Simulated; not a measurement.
# Meshes and cutoff for the phonons of RbH (Fm-3m), part 2 of 3

Aim: how dense must the meshes and how high the cutoff be for the phonons of RbH (Fm-3m)?

DFT LDA, scalar-relativistic, plane waves, PAW; PAW set soft_1.

So far, highest frequency on the path or at a solved wavevector (cm⁻¹): step 3 (phonons on a q mesh) 760; step 4 (q mesh 2×2×2) 760. The relaxed cell has a = 5.788 Å (conventional setting).

The database entry behind the starting cell differs from later determinations by our own check (0.1 to 0.3 % short, probably kX units), so it need not match the best structure at ambient conditions.

## 7. Side by side

Times are for 4 threads of Arm Neoverse V1, shared host. The series side by side:

```
no.  q mesh    k-mesh  mean frequency (cm⁻¹)  zero-point energy per atom (meV)  lowest frequency on the path (cm⁻¹)     time  memory (GiB)
  1   2×2×2     8×8×8                  328.8                             61.15                                    0    7.5 s          0.45
  2   3×3×3     9×9×9                  329.8                             61.33                                    0     24 s          0.64
  3   6×6×6  12×12×12                  329.9                             61.35                                    0  6.3 min           1.7
```

The phonon density of states has structure finer than the step of the table below, so its rows give means over 25 cm⁻¹, whole bins alone (the curve runs from 5 to 765 cm⁻¹). Peaks (cm⁻¹: height): 2×2×2, 8×8×8 55.0: 0.0958, 85.0: 0.0682, 535.0: 0.0520; 3×3×3, 9×9×9 55.0: 0.0934, 85.0: 0.0655, 555.0: 0.0456; 6×6×6, 12×12×12 55.0: 0.0938, 85.0: 0.0677, 555.0: 0.0491.

The runs together. Table of phonon density of states by wavenumber; means over each step; values in 1/cm⁻¹/cell:

```csv
wavenumber (cm⁻¹),"2×2×2, 8×8×8","3×3×3, 9×9×9","6×6×6, 12×12×12"
25,0.00677,0.00702,0.00654
50,0.0538,0.0521,0.0524
75,0.0451,0.0457,0.0466
100,0.0141,0.0149,0.0142
125,0,0,0
150,0,0,0
175,0,0,0
200,0,0,0
225,0,0,0
250,0,0,0
275,0,0,0
300,0,0,0
325,0,0,0
350,0,0,0
375,0,0,0
400,0,0,0
425,0,0,0
450,0,0,0
475,3.9e-4,7.3e-4,5.1e-4
500,0.00403,0.00649,0.00556
525,0.0237,0.0192,0.0203
550,0.0341,0.0367,0.0385
575,0.0153,0.0165,0.0143
600,0.00532,0.00322,0.00250
625,0.00527,0.00384,0.00411
650,0.00513,0.00442,0.00472
675,0.00556,0.00508,0.00556
700,0.00622,0.00597,0.00662
725,0.00727,0.00762,0.00814
750,0.00729,0.00944,0.00860
```

The runs together, line C_V. Table of C_V by temperature; values in J/mol-atom/K:

```
temperature (K)  2×2×2, 8×8×8  3×3×3, 9×9×9  6×6×6, 12×12×12
              0             0             0                0
             50          9.38          9.35             9.35
            100          11.8          11.8             11.8
            150          13.6          13.5             13.5
            200          15.6          15.6             15.6
            250          17.5          17.5             17.5
            300          19.0          19.0             19.0
            350          20.2          20.2             20.1
            400          21.1          21.0             21.0
            450          21.7          21.7             21.7
            500          22.3          22.2             22.2
            550          22.7          22.7             22.7
            600          23.0          23.0             23.0
            650          23.3          23.2             23.2
            700          23.5          23.5             23.5
            750          23.6          23.6             23.6
            800          23.8          23.8             23.8
            850          23.9          23.9             23.9
            900          24.0          24.0             24.0
            950          24.1          24.1             24.1
           1000          24.2          24.2             24.2
```

## 8. Another k mesh, k-mesh 2×2×2, q mesh 2×2×2

The k mesh is changed to 2×2×2 on a small fixed q mesh, to find the coarsest that serves.

Input file input.yaml:

```yaml
crystal:
  lattice:
    - [0.0, 2.8939087476, 2.8939087476]
    - [2.8939087476, 0.0, 2.8939087476]
    - [2.8939087476, 2.8939087476, 0.0]
  atoms:
    - { symbol: Rb, position: [0.0, 0.0, 0.0] }
    - { symbol: H, position: [0.5, 0.5, 0.5] }
kpoints:
  mp_grid: { grid: [2, 2, 2] }
hamiltonian:
  xc: lda
  pseudopotentials: { kind: paw, paw: { folder: soft_1 }, xc_functional: pbe }
scf:
  occupations: { method: fixed }
output:
  eigenvalues: true
phonons:
  method: dfpt
  dielectric: true
  rigid_motions: translations
  qmesh: [2, 2, 2]
  temperatures: { t_max: 1000, t_step: 50 }
  qpath:
    path:
      - [[0.0, 0.0, 0.0], [0.5, 0.0, 0.5], [0.625, 0.25, 0.625]]
      - [[0.375, 0.375, 0.75], [0.0, 0.0, 0.0], [0.5, 0.5, 0.5], [0.5, 0.25, 0.75], [0.5, 0.0, 0.5]]
    npoints: 10
```

Started as:

```bash
$ dft run input.yaml --threads 4 --pin off --max-ram 10240MiB --backend cpu --events-out ev --progress --plain --runs-dir out
```

Numbers of over 12 decimals in the logs are rounded to 6 here.

What it wrote:

```text
[...]
Crystal: 2 atoms, lattice volume = 48.471 Å³
Basis set: ecut = 420 eV, 941 PW (Γ), exchange–correlation on 60×60×60 points (8 copies of the dense FFT grid, shifted against one another)
Bands: 9, of which v1, the nominal top of the filled ones, is band 5 counted from 1 (4 counted from 0)
Symmetry: 48 space group operations
k-points: 4 of 8 (irreducible under 8 space group operations)
[...]
SCF iter   1: F=—  HF=-3187.142582 eV  |F-HF|=—  |Δ(HF+E_count)|=         —  Δρ=4.03e-2  dr2=1.28e0  ethr=3.10e-3  ⟨swp⟩=4.2  Hψ=228  notcnv=0  defer=5
[...]
SCF iter   8: F=-3186.655194 eV  HF=-3186.655194 eV  |F-HF|=1.77e-11  |Δ(HF+E_count)|=  8.54e-10  Δρ=2.57e-7  dr2=2.44e-11  ethr=1.00e-12  ⟨swp⟩=8.8  Hψ=231  notcnv=0
SCF 1 converged in 8 iterations: F = -3186.655194 eV  dr2 = 2.44e-11
[...]
DFPT response loops at Γ: preconditioner auto → none (the input reference at scf.mixing.eps_inf says where Resta's filter doesn't serve); β = 0.50; Broyden in place of MSR1
── the response to a field inside a basis, on 6×6×6 k-points: an SCF that follows is theirs, and a resumed run solves both again ──
Bands: 6, of which v1, the nominal top of the filled ones, is band 5 counted from 1 (4 counted from 0)
k-points: 28 of 216 (irreducible under 12 space group operations)
[...]
Eigensolver: Dense (28 Hₖ)
SCF iter   1: F=—  HF=-3186.803302 eV  |F-HF|=—  |Δ(HF+E_count)|=         —  Δρ=4.10e-3  dr2=1.13e-2  ethr=1.00e-1
[...]
SCF iter   5: F=-3186.799367 eV  HF=-3186.799367 eV  |F-HF|=1.76e-10  |Δ(HF+E_count)|=   4.74e-7  Δρ=1.39e-6  dr2=3.16e-10  ethr=9.64e-9
SCF 1 converged in 5 iterations: F = -3186.799367 eV  dr2 = 3.16e-10
[...]
WARN: field response: ε∞ stands inside a basis, on 6×6×6 points; the force constants stand on the 2×2×2 k-mesh, whose period is 8.96 times the interband length at k = (0.0000, 0.0000, -0.5000), direct gap 2.316 eV, under 14: take them and everything formed from them as unconverged, and compare with a denser kpoints.mp_grid
[...]
SCF converged after 8 iterations
Free energy (F): -3186.655194 eV
[...]
Internal energy: -3186.655194 eV  (E = F + TS)
E sigma→0 (E₀):  -3186.655194 eV
Fermi energy:    3.041052 eV
[...]
--- Band table (eV) ---
[...]
--- Phonons (Γ-DFPT): 2 representative perturbations + reference, on 4 of 8 k-points (Σ response iterations 6) ---
  k mesh reduced under 8 symmetry operations, with k and −k counted as one. Each operation leaves every solved perturbation unchanged. A smaller set is not considered because the run solves the response to a homogeneous field
  ASR residual: 8.007e-4 → 0.000e0 eV/Å²; symmetrization residual: 1.853e-7 eV/Å²
  ASR residual per site (eV/Å²): 8.01e-4 5.03e-5
  Γ frequencies (cm⁻¹): 0.00 0.00 0.00 222.27 222.27 222.27
  ε∞ (high-frequency dielectric tensor):
        3.136601    -0.000000    -0.000000
       -0.000000     3.136601     0.000000
       -0.000000     0.000000     3.136601
  ε⁰ (static dielectric tensor: ions relaxed, cell fixed):
       25.061195     0.000000    -0.000000
        0.000000    25.061195     0.000000
       -0.000000     0.000000    25.061195
  ε⁰ − ε∞ (ionic part):
       21.924594     0.000000    -0.000000
        0.000000    21.924594     0.000000
       -0.000000     0.000000    21.924594
  softest optical mode at Γ: 222.27 cm⁻¹; the repairs (sum rule, projections) moved no ω² at Γ by more than (3.72 cm⁻¹)²
  Born effective charges Z* (e; rows j = field, columns β = displacement):
    site 0:
         1.03103    0.00000   -0.00000
         0.00000    1.03103   -0.00000
         0.00000    0.00000    1.03103
    site 1:
        -1.03103   -0.00000    0.00000
        -0.00000   -1.03103    0.00000
        -0.00000   -0.00000   -1.03103
  Z* charge neutrality: 2.437e-4 e pre-enforcement
  solved inside a basis spanned on kpoints, on 6×6×6 k-points, its susceptibility summed on 8×8×8: ε∞ is read to err by 6.7e-3, Z* by 4.6e-2 e (field_mesh: kpoints solves on kpoints); Z* is corrected for what the basis lacks
  optical modes at Γ without the LO–TO term, one row a degenerate level:
      ω (cm⁻¹)  modes    IR ((D/Å)²/amu)
        222.27      3            73.8514
  optical modes at Γ + LO–TO along q̂ = [1.0000, 0.0000, 0.0000]:
      ω (cm⁻¹)  modes    IR ((D/Å)²/amu)
        222.27      2            49.2342
        628.29      1            24.6171
  optical modes at Γ + LO–TO along q̂ = [0.0000, 1.0000, 0.0000]:
      ω (cm⁻¹)  modes    IR ((D/Å)²/amu)
        222.27      2            49.2342
        628.29      1            24.6171
  optical modes at Γ + LO–TO along q̂ = [0.0000, 0.0000, 1.0000]:
      ω (cm⁻¹)  modes    IR ((D/Å)²/amu)
        222.27      2            49.2342
        628.29      1            24.6171
--- Phonons (arbitrary-q DFPT): 3 irreducible q on the 2×2×2 mesh ---
[...]
interpolated dispersion: 63 rows × 6 modes
[...]
zero-point energy: 0.108022 eV/cell   skipped modes (ω ≤ 0): 14, of them read as no rigid motion or as one in doubt: 11 (2.572e-2 modes/cell left out, lowest -38.57 cm⁻¹)   left out of the sums: 4.37e-3 of the cell's modes: C_V's classical limit lies that fraction below 3 k_B per atom; for a crystal, a wire or a layer, F and S can be off by more, and a phonons.interpolated_qmesh denser along its periods is the remedy for the sampling
```

It took 4.5 s on 4 threads of Arm Neoverse V1, shared host; peak memory 0.35 GiB.

The run finished; it serves as a test, and its numbers are not taken as the result.

## 9. Another k mesh, k-mesh 4×4×4, q mesh 2×2×2

The k mesh is changed to 4×4×4 on a small fixed q mesh, to find the coarsest that serves.

input.yaml: that of step 8 with these lines changed.

```diff
@@ -9,3 +9,3 @@
 kpoints:
-  mp_grid: { grid: [2, 2, 2] }
+  mp_grid: { grid: [4, 4, 4] }
 hamiltonian:
```

What it wrote:

```text
[...]
Crystal: 2 atoms, lattice volume = 48.471 Å³
Basis set: ecut = 420 eV, 941 PW (Γ), exchange–correlation on 60×60×60 points (8 copies of the dense FFT grid, shifted against one another)
Bands: 9, of which v1, the nominal top of the filled ones, is band 5 counted from 1 (4 counted from 0)
Symmetry: 48 space group operations
k-points: 13 of 64 (irreducible under 8 space group operations, time reversal used)
[...]
SCF iter   1: F=—  HF=-3187.222860 eV  |F-HF|=—  |Δ(HF+E_count)|=         —  Δρ=3.78e-2  dr2=1.14e0  ethr=3.10e-3  ⟨swp⟩=4.8  Hψ=740  notcnv=0  defer=21
[...]
SCF iter   8: F=-3186.796851 eV  HF=-3186.796851 eV  |F-HF|=3.73e-11  |Δ(HF+E_count)|=   1.25e-9  Δρ=3.59e-7  dr2=5.07e-11  ethr=1.00e-12  ⟨swp⟩=9.1  Hψ=877  notcnv=0
SCF 1 converged in 8 iterations: F = -3186.796851 eV  dr2 = 5.07e-11
[...]
Bands: 6, of which v1, the nominal top of the filled ones, is band 5 counted from 1 (4 counted from 0)
k-points: 28 of 216 (irreducible under 12 space group operations)
[...]
Eigensolver: Dense (28 Hₖ)
SCF iter   1: F=—  HF=-3186.799010 eV  |F-HF|=—  |Δ(HF+E_count)|=         —  Δρ=1.38e-4  dr2=9.59e-6  ethr=1.00e-1
[...]
SCF iter   3: F=-3186.799008 eV  HF=-3186.799008 eV  |F-HF|=3.27e-8  |Δ(HF+E_count)|=   1.79e-7  Δρ=2.26e-5  dr2=5.32e-8  ethr=6.65e-9
SCF 1 converged in 3 iterations: F = -3186.799008 eV  dr2 = 5.32e-8
[...]
SCF converged after 8 iterations
Free energy (F): -3186.796851 eV
[...]
Internal energy: -3186.796851 eV  (E = F + TS)
E sigma→0 (E₀):  -3186.796851 eV
Fermi energy:    2.913953 eV
[...]
--- Band table (eV; the first three rows and the last of 13) ---
[...]
ASR residual: 9.276e-4 → 0.000e0 eV/Å²; symmetrization residual: 9.691e-8 eV/Å²
  ASR residual per site (eV/Å²): 9.28e-4 2.55e-5
  Γ frequencies (cm⁻¹): 0.00 0.00 0.00 477.71 477.71 477.71
  ε∞ (high-frequency dielectric tensor):
        3.136673     0.000000    -0.000000
        0.000000     3.136673     0.000000
       -0.000000     0.000000     3.136673
  ε⁰ (static dielectric tensor: ions relaxed, cell fixed):
        7.887046     0.000000     0.000000
        0.000000     7.887046     0.000000
        0.000000     0.000000     7.887046
  ε⁰ − ε∞ (ionic part):
        4.750373     0.000000     0.000000
        0.000000     4.750373     0.000000
        0.000000     0.000000     4.750373
[...]
Born effective charges Z* (e; rows j = field, columns β = displacement):
    site 0:
         1.03144    0.00000    0.00000
         0.00000    1.03144   -0.00000
         0.00000   -0.00000    1.03144
    site 1:
        -1.03144   -0.00000   -0.00000
        -0.00000   -1.03144    0.00000
        -0.00000    0.00000   -1.03144
  Z* charge neutrality: 1.123e-3 e pre-enforcement
[...]
optical modes at Γ without the LO–TO term, one row a degenerate level:
      ω (cm⁻¹)  modes    IR ((D/Å)²/amu)
        477.71      3            73.9106
  optical modes at Γ + LO–TO along q̂ = [1.0000, 0.0000, 0.0000]:
      ω (cm⁻¹)  modes    IR ((D/Å)²/amu)
        477.71      2            49.2737
        757.51      1            24.6369
  optical modes at Γ + LO–TO along q̂ = [0.0000, 1.0000, 0.0000]:
      ω (cm⁻¹)  modes    IR ((D/Å)²/amu)
        477.71      2            49.2737
        757.51      1            24.6369
  optical modes at Γ + LO–TO along q̂ = [0.0000, 0.0000, 1.0000]:
      ω (cm⁻¹)  modes    IR ((D/Å)²/amu)
        477.71      2            49.2737
        757.51      1            24.6369
--- Phonons (arbitrary-q DFPT): 3 irreducible q on the 2×2×2 mesh ---
[...]
interpolated dispersion: 63 rows × 6 modes
[...]
```

Wall time 4.7 s (4 threads); peak memory 0.35 GiB.

The run finished; it serves as a test, and its numbers are not taken as the result.

## 10. Another k mesh, k-mesh 6×6×6, q mesh 2×2×2

The k mesh is changed to 6×6×6 on a small fixed q mesh, to find the coarsest that serves.

input.yaml: that of step 9 with these lines changed.

```diff
@@ -9,3 +9,3 @@
 kpoints:
-  mp_grid: { grid: [4, 4, 4] }
+  mp_grid: { grid: [6, 6, 6] }
 hamiltonian:
```

What it wrote:

```text
[...]
Crystal: 2 atoms, lattice volume = 48.471 Å³
Basis set: ecut = 420 eV, 941 PW (Γ), exchange–correlation on 60×60×60 points (8 copies of the dense FFT grid, shifted against one another)
Bands: 9, of which v1, the nominal top of the filled ones, is band 5 counted from 1 (4 counted from 0)
Symmetry: 48 space group operations
k-points: 30 of 216 (irreducible under 8 space group operations, time reversal used)
[...]
optical modes at Γ + LO–TO along q̂ = [0.0000, 1.0000, 0.0000]:
      ω (cm⁻¹)  modes    IR ((D/Å)²/amu)
        481.17      2            49.2806
        759.73      1            24.6403
  optical modes at Γ + LO–TO along q̂ = [0.0000, 0.0000, 1.0000]:
      ω (cm⁻¹)  modes    IR ((D/Å)²/amu)
        481.17      2            49.2806
        759.73      1            24.6403
--- Phonons (arbitrary-q DFPT): 3 irreducible q on the 2×2×2 mesh ---
[...]
interpolated dispersion: 63 rows × 6 modes
[...]
[key lines of the parts left out:]
SCF converged after 8 iterations
Free energy (F): -3186.798970 eV
Fermi energy:    2.910091 eV
```

Elapsed: 7 s, on 4 threads; peak memory 0.42 GiB; 24 s of CPU time.

Frequencies (cm⁻¹) solved at each irreducible wavevector; negative means imaginary. Frequencies by wavevector, by row:

```csv
q in reciprocal lattice units,star,mode 1,mode 2,mode 3,mode 4,mode 5,mode 6
0 0 0,1,0,0,0,481.2,481.2,481.2
0 0 -0.5,4,57,57,95.4,555.7,555.7,758.5
0 -0.5 -0.5,3,51.1,51.1,92.2,525.3,525.3,608.7
```

The highest optical mode at the zone centre (no LO-TO term) is 481.2 cm⁻¹, -0.2 cm⁻¹ against the base run.

## 11. Another k mesh, q mesh 2×2×2

The k mesh is changed to 8×8×8 on a small fixed q mesh, to find the coarsest that serves.

input.yaml: that of step 10 with these lines changed.

```diff
@@ -9,3 +9,3 @@
 kpoints:
-  mp_grid: { grid: [6, 6, 6] }
+  mp_grid: { grid: [8, 8, 8] }
 hamiltonian:
```

What it wrote:

```text
[...]
Crystal: 2 atoms, lattice volume = 48.471 Å³
Basis set: ecut = 420 eV, 941 PW (Γ), exchange–correlation on 60×60×60 points (8 copies of the dense FFT grid, shifted against one another)
Bands: 9, of which v1, the nominal top of the filled ones, is band 5 counted from 1 (4 counted from 0)
Symmetry: 48 space group operations
k-points: 59 of 512 (irreducible under 8 space group operations, time reversal used)
[...]
optical modes at Γ + LO–TO along q̂ = [0.0000, 1.0000, 0.0000]:
      ω (cm⁻¹)  modes    IR ((D/Å)²/amu)
        481.33      2            49.2840
        759.84      1            24.6420
  optical modes at Γ + LO–TO along q̂ = [0.0000, 0.0000, 1.0000]:
      ω (cm⁻¹)  modes    IR ((D/Å)²/amu)
        481.33      2            49.2840
        759.84      1            24.6420
--- Phonons (arbitrary-q DFPT): 3 irreducible q on the 2×2×2 mesh ---
[...]
interpolated dispersion: 63 rows × 6 modes
[...]
[key lines of the parts left out:]
SCF converged after 8 iterations
Free energy (F): -3186.799050 eV
Fermi energy:    2.909944 eV
```

It took 12 s on 4 threads; peak memory 0.45 GiB; 43 s of CPU time.

The highest optical mode at the zone centre (no LO-TO term) is 481.3 cm⁻¹, +0.0 cm⁻¹ against the base run.

## 12. Another k mesh, k-mesh 12×12×12, q mesh 2×2×2

The k mesh is changed to 12×12×12 on a small fixed q mesh, to find the coarsest that serves.

input.yaml: that of step 11 with these lines changed.

```diff
@@ -9,3 +9,3 @@
 kpoints:
-  mp_grid: { grid: [8, 8, 8] }
+  mp_grid: { grid: [12, 12, 12] }
 hamiltonian:
```

What it wrote:

```text
[...]
Crystal: 2 atoms, lattice volume = 48.471 Å³
Basis set: ecut = 420 eV, 941 PW (Γ), exchange–correlation on 60×60×60 points (8 copies of the dense FFT grid, shifted against one another)
Bands: 9, of which v1, the nominal top of the filled ones, is band 5 counted from 1 (4 counted from 0)
Symmetry: 48 space group operations
k-points: 163 of 1728 (irreducible under 8 space group operations, time reversal used)
[...]
optical modes at Γ + LO–TO along q̂ = [0.0000, 1.0000, 0.0000]:
      ω (cm⁻¹)  modes    IR ((D/Å)²/amu)
        481.34      2            49.2808
        759.83      1            24.6404
  optical modes at Γ + LO–TO along q̂ = [0.0000, 0.0000, 1.0000]:
      ω (cm⁻¹)  modes    IR ((D/Å)²/amu)
        481.34      2            49.2808
        759.83      1            24.6404
--- Phonons (arbitrary-q DFPT): 3 irreducible q on the 2×2×2 mesh ---
[...]
interpolated dispersion: 63 rows × 6 modes
[...]
[key lines of the parts left out:]
SCF converged after 8 iterations
Free energy (F): -3186.799050 eV
Fermi energy:    2.909935 eV
```

Run time: 28 s. Hardware: 4 threads; peak memory 0.74 GiB.

The highest optical mode at the zone centre (no LO-TO term) is 481.3 cm⁻¹, +0.0 cm⁻¹ against the base run.

## 13. The series together

Times are for 4 threads of Arm Neoverse V1, shared host. Results by setting:

```
no.    k-mesh  lowest mode on the q mesh (acoustic modes at Γ apart) (cm⁻¹)  highest frequency on the path or at a solved wavevector (cm⁻¹)  time  memory (GiB)
  1     6×6×6                                                         51.14                                                           759.7   7 s          0.42
  2     8×8×8                                                         51.17                                                           759.8  12 s          0.45
  3  12×12×12                                                         51.17                                                           759.8  28 s          0.74
```

The runs together. The phonon density of states by wavenumber; read off at these points; values in 1/cm⁻¹/cell:

```
wavenumber (cm⁻¹)    6×6×6    8×8×8  12×12×12
                5   1.2e-4   1.2e-4    1.2e-4
               35   0.0120   0.0120    0.0120
               55   0.0958   0.0958    0.0958
               85   0.0682   0.0682    0.0682
              105        0        0         0
              135        0        0         0
              165        0        0         0
              185        0        0         0
              215        0        0         0
              245        0        0         0
              265        0        0         0
              295        0        0         0
              315        0        0         0
              345        0        0         0
              375        0        0         0
              395        0        0         0
              425        0        0         0
              455        0        0         0
              475        0        0         0
              505  0.00487  0.00485   0.00485
              525   0.0160   0.0157    0.0157
              535   0.0523   0.0520     0.052
              555   0.0223   0.0224    0.0224
              585   0.0105   0.0106    0.0106
              605  0.00485  0.00472    0.0047
              635  0.00495  0.00496   0.00496
              665  0.00536  0.00536   0.00536
              685  0.00577  0.00578   0.00578
              715   0.0067   0.0067    0.0067
              735  0.00778  0.00778   0.00778
              765   4.0e-5   4.0e-5    4.0e-5
```

The runs together, line C_V. C_V, 6×6×6 = 8×8×8 = 12×12×12 against temperature:

```csv
temperature (K),"C_V, 6×6×6 = 8×8×8 = 12×12×12 (J/mol-atom/K)"
0,0
50,9.38
100,11.8
150,13.6
200,15.6
250,17.5
300,19.0
350,20.2
400,21.1
450,21.7
500,22.3
550,22.7
600,23.0
650,23.3
700,23.5
750,23.6
800,23.8
850,23.9
900,24.0
950,24.1
1000,24.2
```

(Part 2 of 3 ends here.)

[Logs are printed without paths, hosts, clocks, repeated set-up lines and the standing remarks that a program may print on its own settings, such as how far it seeks lower states.]

[Hosts, paths, dates, database ids (printed as entryN), source tags and the programs' standing remarks are cut or masked in the printed files.]
